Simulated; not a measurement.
# Preparing Li2TeO3 (C2/m) as a host crystal, part 3 of 3

Aim: the runs on the perfect crystal Li2TeO3 (C2/m) that a defect calculation needs first.

Plane-wave PAW DFT, LDA; single point of the host's primitive cell on a dense mesh (the session's first sound run).

So far: The structure; Primitive cell on a dense mesh; Self-consistent run; Defect free supercell relaxed from its symmetric sites.

## (5) Defect free supercell relaxed from displaced atoms

This step: plane-wave PAW DFT, LDA; relaxation of the defect-free supercell from random displacements, a test of the host's stability.

pristine.rattled/input.yaml

```yaml
crystal:
  lattice:
    - [-0.9960535404, 9.516280094, 13.1484130023]
    - [7.4261678627, 0.0, 26.287626999]
    - [9.4182749435, 19.0325601879, -0.0091990056]
  atoms:
    - { symbol: Li, position: [0.348792303, 0.3594849703, 0.2467567086] }
    - { symbol: Li, position: [0.348792303, 0.3594849703, 0.4967567086] }
    - { symbol: Li, position: [0.848792303, 0.1094849703, 0.2467567086] }
    - { symbol: Li, position: [0.848792303, 0.1094849703, 0.4967567086] }
    - { symbol: Li, position: [0.0064865828, 0.0306378304, 0.0756038485] }
    - { symbol: Li, position: [0.0064865828, 0.0306378304, 0.3256038485] }
    - { symbol: Li, position: [0.5064865828, 0.2806378304, 0.0756038485] }
    - { symbol: Li, position: [0.5064865828, 0.2806378304, 0.3256038485] }
    - { symbol: Li, position: [0.4935134172, 0.2193621696, 0.1743961515] }
    - { symbol: Li, position: [0.4935134172, 0.2193621696, 0.4243961515] }
    - { symbol: Li, position: [0.9935134172, 0.4693621696, 0.1743961515] }
    - { symbol: Li, position: [0.9935134172, 0.4693621696, 0.4243961515] }
    - { symbol: Li, position: [0.151207697, 0.3905150297, 0.0032432914] }
    - { symbol: Li, position: [0.151207697, 0.3905150297, 0.2532432914] }
    - { symbol: Li, position: [0.651207697, 0.1405150297, 0.0032432914] }
    - { symbol: Li, position: [0.651207697, 0.1405150297, 0.2532432914] }
    - { symbol: Te, position: [0.2141941148, 0.4756114554, 0.1429029426] }
    - { symbol: Te, position: [0.2141941148, 0.4756114554, 0.3929029426] }
    - { symbol: Te, position: [0.7141941148, 0.2256114554, 0.1429029426] }
    - { symbol: Te, position: [0.7141941148, 0.2256114554, 0.3929029426] }
    - { symbol: Te, position: [0.2858058852, 0.2743885446, 0.1070970574] }
    - { symbol: Te, position: [0.2858058852, 0.2743885446, 0.3570970574] }
    - { symbol: Te, position: [0.7858058852, 0.0243885446, 0.1070970574] }
    - { symbol: Te, position: [0.7858058852, 0.0243885446, 0.3570970574] }
    - { symbol: O, position: [0.0971596319, 0.3784254132, 0.201420184] }
    - { symbol: O, position: [0.0971596319, 0.3784254132, 0.451420184] }
    - { symbol: O, position: [0.5971596319, 0.1284254132, 0.201420184] }
    - { symbol: O, position: [0.5971596319, 0.1284254132, 0.451420184] }
    - { symbol: O, position: [0.4028403681, 0.3715745868, 0.048579816] }
    - { symbol: O, position: [0.4028403681, 0.3715745868, 0.298579816] }
[... 156 atom lines left out ...]
    - { symbol: O, position: [0.711050995, 0.6844051277, 0.7191634168] }
    - { symbol: O, position: [0.711050995, 0.6844051277, 0.9691634168] }
    - { symbol: O, position: [0.4383268336, 0.740905958, 0.6055254975] }
    - { symbol: O, position: [0.4383268336, 0.740905958, 0.8555254975] }
    - { symbol: O, position: [0.9383268336, 0.990905958, 0.6055254975] }
    - { symbol: O, position: [0.9383268336, 0.990905958, 0.8555254975] }
basis:
  ecutwfc: 420
  xc_grid: 2
hamiltonian:
  xc: lda
kpoints:
  mp_grid: { grid: [1, 1, 1] }
scf:
  occupations: { method: fermi_dirac, width: 0.01 }
  max_iter: 80
output:
  forces: true
relax:
  f_tol: 0.01
  max_steps: 120
  random_displacement: { amplitude: 0.08, seed: 57 }
checkpoint:
  write: "../pristine.rattled.run"
  compress: false
  write_wavefunctions: false
  write_every: 100000
```

Started as:

```sh
$ dft run input.yaml --threads 4 --pin off --max-ram 15073MiB --backend cpu --events-out ev --progress --plain --runs-dir out
```

Numbers of over 12 decimals in the logs are rounded to 6 here.

The program printed:

```text
[...]
Crystal: 192 atoms, lattice volume = 4713.459 Å³
Basis set: ecut = 420 eV, 92127 PW (Γ), exchange–correlation on 240×384×288 points (8 copies of the dense FFT grid, shifted against one another)
Bands: 832, of which v1, the nominal top of the filled ones, is band 640 counted from 1 (639 counted from 0)
Symmetry: 1 space group operations
k-points: 1
[...]
SCF iter   1: F=—  HF=-284750.398379 eV  |F-HF|=—  |Δ(HF+E_count)|=         —  Δρ=1.04e-2  dr2=4.67e0  ethr=1.77e-3  ⟨swp⟩=7.0  Hψ=3612  notcnv=0  defer=73
[...]
SCF iter   9: F=-284748.933810 eV  HF=-284748.933811 eV  |F-HF|=8.54e-7  |Δ(HF+E_count)|=   1.02e-6  Δρ=6.24e-6  dr2=1.82e-6  ethr=1.95e-10  ⟨swp⟩=4.0  Hψ=2213  notcnv=0
SCF 1 converged in 9 iterations: F = -284748.933810 eV  dr2 = 1.82e-6
[...]
relax step   1: F+E_penalty+E_count = -284748.93381001 eV  Δ(F+E_penalty+E_count) = +0.000e0 eV  max|allowed force component| = 5.358e0 eV/Å  Δτ_max = 0.0000 Å  (9 SCF iters, dr2 threshold 2.50e-6 eV, accepted)
[... the SCF cycles and remarks between the steps are left out from here to the last step ...]
relax step   2: F+E_penalty+E_count = -284755.55245789 eV  Δ(F+E_penalty+E_count) = -6.619e0 eV  max|allowed force component| = 1.085e0 eV/Å  Δτ_max = 0.1770 Å  (8 SCF iters, dr2 threshold 1.00e-4 eV, accepted)
relax step   3: F+E_penalty+E_count = -284757.10613649 eV  Δ(F+E_penalty+E_count) = -1.554e0 eV  max|allowed force component| = 4.915e-2 eV/Å  Δτ_max = 0.1291 Å  (7 SCF iters, dr2 threshold 7.35e-5 eV, accepted)
relax step   4: F+E_penalty+E_count = -284757.10617052 eV  Δ(F+E_penalty+E_count) = -3.403e-5 eV  max|allowed force component| = 4.917e-2 eV/Å  Δτ_max = 0.0000 Å  (5 SCF iters, accepted)
relax step   5: F+E_penalty+E_count = -284757.11646887 eV  Δ(F+E_penalty+E_count) = -1.030e-2 eV  max|allowed force component| = 7.335e-3 eV/Å  Δτ_max = 0.0218 Å  (8 SCF iters, dr2 threshold 1.51e-7 eV, accepted)
[...]
SCF iter   2: F=-284757.116469 eV  HF=-284757.116469 eV  |F-HF|=3.90e-9  |Δ(HF+E_count)|=   1.04e-8  Δρ=7.94e-7  dr2=2.53e-8  ethr=5.19e-12  ⟨swp⟩=3.0  Hψ=1892  notcnv=0
SCF 6 converged in 2 iterations: F = -284757.116469 eV  dr2 = 2.53e-8
relax step   6: F+E_penalty+E_count = -284757.11646889 eV  Δ(F+E_penalty+E_count) = -1.403e-8 eV  max|allowed force component| = 7.350e-3 eV/Å  Δτ_max = 0.0000 Å  (2 SCF iters, accepted)
SCF converged after 2 iterations
Free energy (F): -284757.116469 eV
[...]
Internal energy: -284757.116469 eV  (E = F + TS)
E sigma→0 (E₀):  -284757.116469 eV
Fermi energy:    1.532660 eV
[...]
--- Forces (eV/Å), atoms counted from 1 ---
  atom   1  Li     0.00006605     0.00008032    -0.00041317
  atom   2  Li    -0.00079443    -0.00000143    -0.00409748
  atom   3  Li     0.00098063     0.00100722    -0.00164764
  atom   4  Li     0.00003165     0.00096088     0.00142765
  atom   5  Li     0.00212642    -0.00124567    -0.00093409
  atom   6  Li    -0.00031108    -0.00084633     0.00045881
  atom   7  Li     0.00123282    -0.00118182    -0.00163467
  atom   8  Li     0.00065609    -0.00231163    -0.00135377
  atom   9  Li     0.00053046    -0.00081525    -0.00049132
  atom  10  Li     0.00051501     0.00052605    -0.00142227
  atom  11  Li    -0.00110162    -0.00034674     0.00084552
  atom  12  Li     0.00059618     0.00081434     0.00120880
  atom  13  Li    -0.00039099    -0.00032731    -0.00063887
  atom  14  Li    -0.00163062    -0.00136713     0.00156340
  atom  15  Li     0.00105096    -0.00160477     0.00236178
  atom  16  Li    -0.00069404    -0.00166756     0.00095280
  atom  17  Te     0.00079605    -0.00180065     0.00094524
  atom  18  Te    -0.00051109     0.00142711    -0.00033189
  atom  19  Te    -0.00083826     0.00001938     0.00023696
  atom  20  Te    -0.00028239    -0.00171046    -0.00097899
  atom  21  Te     0.00143840    -0.00153847    -0.00001165
  atom  22  Te    -0.00286235    -0.00133882     0.00083913
  atom  23  Te     0.00005526     0.00017688    -0.00066563
  atom  24  Te     0.00051397     0.00004482     0.00051573
  atom  25  O     -0.00298928     0.00021447    -0.00082102
  atom  26  O     -0.00222226    -0.00116011    -0.00272904
  atom  27  O     -0.00196784    -0.00054203     0.00061644
  atom  28  O     -0.00043440     0.00067502     0.00005041
  atom  29  O      0.00206300     0.00067014     0.00098446
  atom  30  O      0.00297940    -0.00038424     0.00058044
  atom  31  O      0.00293121    -0.00029819     0.00272385
  atom  32  O      0.00215928    -0.00233055     0.00003076
  atom  33  O      0.00024966    -0.00209958    -0.00101801
  atom  34  O     -0.00089413    -0.00064468     0.00179583
  atom  35  O      0.00018824     0.00056623     0.00102924
  atom  36  O      0.00040307    -0.00059387    -0.00002132
  atom  37  O     -0.00097953     0.00126666    -0.00159194
  atom  38  O     -0.00042401    -0.00062718     0.00080877
  atom  39  O     -0.00014795    -0.00170403     0.00351532
  atom  40  O      0.00179343    -0.00079665    -0.00091847
[...]
atom 181  O     -0.00069828    -0.00086178    -0.00101408
  atom 182  O     -0.00128338    -0.00322656     0.00166722
  atom 183  O      0.00096701    -0.00236594     0.00067266
  atom 184  O     -0.00108858    -0.00436783     0.00247534
  atom 185  O     -0.00202677    -0.00136576    -0.00031134
  atom 186  O      0.00132888    -0.00073907     0.00065471
  atom 187  O     -0.00078094    -0.00381654     0.00202891
  atom 188  O      0.00125506    -0.00296800    -0.00037817
  atom 189  O      0.00052805    -0.00197505    -0.00149215
  atom 190  O      0.00127362    -0.00259664    -0.00110774
  atom 191  O     -0.00095248     0.00133240     0.00146102
  atom 192  O     -0.00090168     0.00073499    -0.00028135
  max |Σ_I F_I| component: 2.49e-6 eV/Å
--- Relaxed structure (6 steps of the walk, 6 accepted, 0 SCFs on fresh bases) ---
  F+E_penalty+E_count = -284757.11646889 eV   max|allowed force component| = 7.350e-3 eV/Å
  atoms:
    - { symbol: Li, position: [0.349117, 0.359688, 0.246442] }
    - { symbol: Li, position: [0.349039, 0.359838, 0.496483] }
    - { symbol: Li, position: [0.849274, 0.109506, 0.246382] }
    - { symbol: Li, position: [0.848352, 0.109300, 0.496769] }
    - { symbol: Li, position: [0.007153, 0.030537, 0.075191] }
    - { symbol: Li, position: [0.006219, 0.030330, 0.325526] }
    - { symbol: Li, position: [0.506684, 0.280777, 0.075360] }
    - { symbol: Li, position: [0.507055, 0.280818, 0.325241] }
    - { symbol: Li, position: [0.493620, 0.219558, 0.174239] }
    - { symbol: Li, position: [0.493600, 0.219719, 0.424138] }
    - { symbol: Li, position: [0.993610, 0.469691, 0.174200] }
    - { symbol: Li, position: [0.993707, 0.469812, 0.424073] }
    - { symbol: Li, position: [0.151253, 0.390673, 0.003048] }
    - { symbol: Li, position: [0.151268, 0.390867, 0.253068] }
    - { symbol: Li, position: [0.651206, 0.140674, 0.003114] }
    - { symbol: Li, position: [0.651329, 0.140793, 0.252999] }
    - { symbol: Te, position: [0.214561, 0.475778, 0.142510] }
    - { symbol: Te, position: [0.214702, 0.475874, 0.392457] }
    - { symbol: Te, position: [0.714712, 0.225605, 0.142473] }
    - { symbol: Te, position: [0.714754, 0.225326, 0.392900] }
    - { symbol: Te, position: [0.285715, 0.274746, 0.106966] }
    - { symbol: Te, position: [0.285743, 0.274856, 0.357025] }
    - { symbol: Te, position: [0.785994, 0.024505, 0.106911] }
    - { symbol: Te, position: [0.785133, 0.024658, 0.356799] }
    - { symbol: O, position: [0.097149, 0.378808, 0.201275] }
    - { symbol: O, position: [0.097244, 0.378979, 0.451242] }
    - { symbol: O, position: [0.597436, 0.128577, 0.201196] }
    - { symbol: O, position: [0.596633, 0.128704, 0.451103] }
    - { symbol: O, position: [0.403122, 0.371683, 0.048252] }
    - { symbol: O, position: [0.403252, 0.371755, 0.298227] }
    - { symbol: O, position: [0.903220, 0.121504, 0.048227] }
    - { symbol: O, position: [0.903215, 0.121310, 0.298563] }
    - { symbol: O, position: [0.062092, 0.009092, 0.144155] }
    - { symbol: O, position: [0.061144, 0.008932, 0.394469] }
    - { symbol: O, position: [0.561958, 0.259195, 0.144208] }
    - { symbol: O, position: [0.561921, 0.259360, 0.394232] }
    - { symbol: O, position: [0.289067, 0.315871, 0.030650] }
    - { symbol: O, position: [0.289024, 0.315899, 0.280637] }
    - { symbol: O, position: [0.789103, 0.065622, 0.030577] }
    - { symbol: O, position: [0.789171, 0.065739, 0.280483] }
    - { symbol: O, position: [0.211299, 0.434683, 0.218861] }
    - { symbol: O, position: [0.211328, 0.434869, 0.468880] }
    - { symbol: O, position: [0.711470, 0.184540, 0.218848] }
    - { symbol: O, position: [0.710632, 0.184246, 0.469203] }
    - { symbol: O, position: [0.438362, 0.241118, 0.105400] }
    - { symbol: O, position: [0.438603, 0.241218, 0.355196] }
    - { symbol: O, position: [0.938438, 0.491040, 0.105357] }
    - { symbol: O, position: [0.938455, 0.491336, 0.355259] }
    - { symbol: Li, position: [0.348324, 0.359222, 0.746780] }
    - { symbol: Li, position: [0.348937, 0.359740, 0.996406] }
    - { symbol: Li, position: [0.848878, 0.109857, 0.746430] }
    - { symbol: Li, position: [0.849015, 0.109481, 0.996471] }
    - { symbol: Li, position: [0.006566, 0.030953, 0.575318] }
    - { symbol: Li, position: [0.006617, 0.030789, 0.825359] }
    - { symbol: Li, position: [0.505992, 0.280524, 0.575581] }
    - { symbol: Li, position: [0.506608, 0.280827, 0.825305] }
    - { symbol: Li, position: [0.492920, 0.219221, 0.674397] }
    - { symbol: Li, position: [0.493631, 0.219620, 0.924180] }
    - { symbol: Li, position: [0.993382, 0.469850, 0.674187] }
    - { symbol: Li, position: [0.992982, 0.469008, 0.924455] }
    - { symbol: Li, position: [0.151235, 0.391133, 0.503006] }
    - { symbol: Li, position: [0.150710, 0.390262, 0.753299] }
    - { symbol: Li, position: [0.650593, 0.140434, 0.503335] }
    - { symbol: Li, position: [0.651276, 0.140774, 0.753033] }
    - { symbol: Te, position: [0.214343, 0.475503, 0.643184] }
    - { symbol: Te, position: [0.213413, 0.475809, 0.892611] }
    - { symbol: Te, position: [0.713521, 0.225896, 0.642541] }
    - { symbol: Te, position: [0.714302, 0.225794, 0.892728] }
    - { symbol: Te, position: [0.284997, 0.274805, 0.606726] }
    - { symbol: Te, position: [0.286126, 0.274089, 0.857184] }
    - { symbol: Te, position: [0.785974, 0.024281, 0.607246] }
    - { symbol: Te, position: [0.785845, 0.024682, 0.856804] }
    - { symbol: O, position: [0.096379, 0.378779, 0.701132] }
    - { symbol: O, position: [0.097288, 0.378142, 0.951532] }
    - { symbol: O, position: [0.597183, 0.128384, 0.701526] }
    - { symbol: O, position: [0.597204, 0.128697, 0.951184] }
    - { symbol: O, position: [0.402911, 0.371574, 0.548728] }
    - { symbol: O, position: [0.402214, 0.371741, 0.798327] }
    - { symbol: O, position: [0.902347, 0.121823, 0.548236] }
    - { symbol: O, position: [0.902988, 0.121776, 0.798379] }
    - { symbol: O, position: [0.061816, 0.009480, 0.644157] }
    - { symbol: O, position: [0.061906, 0.009119, 0.894218] }
    - { symbol: O, position: [0.561120, 0.258942, 0.644474] }
    - { symbol: O, position: [0.561836, 0.259328, 0.894165] }
    - { symbol: O, position: [0.288980, 0.315991, 0.530503] }
    - { symbol: O, position: [0.288403, 0.315373, 0.780933] }
    - { symbol: O, position: [0.788378, 0.065477, 0.530926] }
    - { symbol: O, position: [0.789125, 0.065915, 0.780578] }
[...]
- { symbol: Li, position: [0.348364, 0.859213, 0.246787] }
    - { symbol: Li, position: [0.348932, 0.859973, 0.496411] }
    - { symbol: Li, position: [0.848955, 0.609854, 0.246395] }
    - { symbol: Li, position: [0.849153, 0.609898, 0.496358] }
    - { symbol: Li, position: [0.006591, 0.530802, 0.075339] }
    - { symbol: Li, position: [0.006709, 0.531027, 0.325257] }
    - { symbol: Li, position: [0.506082, 0.780272, 0.075634] }
    - { symbol: Li, position: [0.506545, 0.780952, 0.325325] }
[...]
- { symbol: Te, position: [0.214795, 0.975181, 0.142841] }
    - { symbol: Te, position: [0.213607, 0.975870, 0.392478] }
    - { symbol: Te, position: [0.713534, 0.725820, 0.142529] }
    - { symbol: Te, position: [0.714493, 0.725989, 0.392477] }
    - { symbol: Te, position: [0.285260, 0.774498, 0.106751] }
    - { symbol: Te, position: [0.285920, 0.774266, 0.357328] }
    - { symbol: Te, position: [0.785911, 0.524164, 0.107352] }
    - { symbol: Te, position: [0.785888, 0.524827, 0.356872] }
[...]
- { symbol: Li, position: [0.006741, 0.531136, 0.575325] }
    - { symbol: Li, position: [0.005938, 0.530348, 0.825697] }
    - { symbol: Li, position: [0.506747, 0.781009, 0.575250] }
    - { symbol: Li, position: [0.506861, 0.780806, 0.825291] }
    - { symbol: Li, position: [0.493803, 0.719620, 0.673983] }
    - { symbol: Li, position: [0.493726, 0.719432, 0.924046] }
    - { symbol: Li, position: [0.993754, 0.969681, 0.674133] }
    - { symbol: Li, position: [0.993648, 0.969408, 0.924114] }
    - { symbol: Li, position: [0.151267, 0.890855, 0.503020] }
    - { symbol: Li, position: [0.151399, 0.890709, 0.752941] }
    - { symbol: Li, position: [0.651438, 0.640966, 0.502894] }
    - { symbol: Li, position: [0.651518, 0.640793, 0.752784] }
    - { symbol: Te, position: [0.214247, 0.975978, 0.642727] }
    - { symbol: Te, position: [0.214354, 0.975750, 0.892599] }
    - { symbol: Te, position: [0.714316, 0.726011, 0.642637] }
    - { symbol: Te, position: [0.714539, 0.725293, 0.893087] }
    - { symbol: Te, position: [0.286122, 0.774708, 0.606683] }
    - { symbol: Te, position: [0.286311, 0.774422, 0.856627] }
    - { symbol: Te, position: [0.786200, 0.524720, 0.606650] }
    - { symbol: Te, position: [0.785108, 0.524596, 0.856735] }
[...]
- { symbol: O, position: [0.289155, 0.816033, 0.530524] }
    - { symbol: O, position: [0.289211, 0.815764, 0.780473] }
    - { symbol: O, position: [0.789190, 0.566037, 0.530479] }
    - { symbol: O, position: [0.788846, 0.565960, 0.780650] }
    - { symbol: O, position: [0.211157, 0.934662, 0.718901] }
    - { symbol: O, position: [0.211599, 0.934386, 0.968754] }
    - { symbol: O, position: [0.711426, 0.684658, 0.718805] }
    - { symbol: O, position: [0.710754, 0.684025, 0.969252] }
    - { symbol: O, position: [0.438552, 0.741286, 0.605161] }
    - { symbol: O, position: [0.438666, 0.741077, 0.855112] }
    - { symbol: O, position: [0.938370, 0.991222, 0.605336] }
    - { symbol: O, position: [0.938463, 0.991068, 0.855255] }
```

Wall time 11 min (4 threads of Arm Neoverse V1, shared host); peak memory 8.3 GiB; 43 min of CPU time.

Step by step:

| step | energy less that of the first step (eV) | largest force component (eV/Å) |
| --- | --- | --- |
| 1 | 0.0000 | 5.3580 |
| 2 | -6.6186 | 1.0846 |
| 3 | -8.1723 | 0.0492 |
| 4 | -8.1724 | 0.0492 |
| 5 | -8.1827 | 0.0073 |
| 6 | -8.1827 | 0.0073 |

The atoms that moved most (Å, from the sites as typed, ahead of the random displacement, the mean shift of all atoms taken out):

```
 atom      dx      dy      dz  length
 Li60  -0.001   0.000  -0.020   0.020
 O178   0.000   0.000  -0.020   0.020
Li148  -0.001   0.002  -0.020   0.020
 O135   0.000   0.001  -0.019   0.019
  O96   0.000  -0.001  -0.019   0.019
Li103  -0.001   0.000  -0.019   0.019
Li150   0.000   0.000  -0.019   0.019
Li111  -0.001   0.001  -0.018   0.018
```

The relaxation ends 43 meV an atom lower than the displaced start, with a largest force component of 0.0073 eV/Å.

## (6) What came out

| Property | Result |
| --- | --- |
| supercell relaxed in its symmetry less the displaced and relaxed one | -0.001 eV |
| energy an atom at the zone centre alone less that on the dense mesh | 0.000 eV |

What this shows: Step 5: The energy fell by 8.183 eV from the randomly displaced start; against the sites as typed, Li60 ends farthest off, by 0.02 Å, once the mean shift is taken out. The displaced cell ends within 0.01 eV of the symmetric one relaxed in its symmetry, so no lower structure shows in this supercell. All at zero temperature.

[Logs are printed without paths, hosts, clocks, repeated set-up lines and the standing remarks that a program may print on its own settings, such as how far it seeks lower states.]

[Hosts, paths, dates, database ids (printed as entryN), source tags and the programs' standing remarks are cut or masked in the printed files.]

[Runs of the host that timed out are not shown.]

[For some hosts the program warned that the k-mesh of the response run may be too coarse for force constants and the static dielectric constant; such warnings are not always shown.]
